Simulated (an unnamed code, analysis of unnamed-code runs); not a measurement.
Entries from a set of simulations; values are calculated unless marked as measured.

## NiPtF6 (R-3): does an added electron stay on Ni?

The cell holds 64 atoms: 8 Ni, 8 Pt and 48 F. Cell: a = 10.725 Å, b = 10.725 Å, c = 10.725 Å, α = 55.0°, β = 55.0°, γ = 55.0°. It derives from NiPtF6 (space group R-3). Nearest the centre at fractional (0.250, 0.750, 0.500): F23 at 1.41 Å, F27 at 1.42 Å, F21 at 2.40 Å, F32 at 2.40 Å, Ni57 at 2.48 Å, Ni9 at 2.48 Å, F62 at 2.53 Å, F52 at 2.54 Å. The cell carries charge −1.

| Item | Value |
| --- | --- |
| method | plane-wave PAW DFT, PBEsol+U; relaxation of all atoms of a supercell at fixed charge in a uniform background; PAW set soft_1 (and 2 further levels or steps) |
| program | unnamed code and analysis of the unnamed code runs 0.2.0 |
| settings of one run | cutoff 420 eV, 1×1×1 k-mesh, smearing width 0.01 eV, sites (56, 8), host order ferromagnetic, high spin, PAW set soft 1, cell from the host's, relaxed in a run of its own, Hubbard terms Ni d U_eff 4.5 eV |
| cost | 2 runs, 2.1 min in all on 8 threads of Arm Neoverse V2, shared host (the runs of this entry) |
| notes | The cell carries charge −1 in a uniform background. The run is spin-polarised, with a total moment of 15.00 μB a cell (absolute 16.08). One k-point samples the zone, so gaps and level spacings can miss the band edges. What this leaves open: sampling at the zone centre alone can move energies of charged and open-shell states by tenths of an eV or more in cells of this size; gap and trapping depend on the U chosen (Ni d 4.5 eV); spin–orbit coupling, which can matter with heavy atoms, is left out. |
| carrier trapped on the chosen site | no |
| size of the moment change on that site | 0.03 μB |

With PBEsol+U (4.5 eV) (Ni d 4.5 eV) the electron does not stay on the chosen Ni atom: it is spread over about 22 atoms in effect, so no hop between such sites was computed. The magnetic order was assumed and need not be the ground state; parallel spins on neighbours help a carrier to spread. The search for lower electronic states was switched off. Another U, a hybrid or another start may give another answer.

[Hosts, paths, dates, database ids (printed as entryN), source tags and the programs' standing remarks are cut or masked in the printed files.]
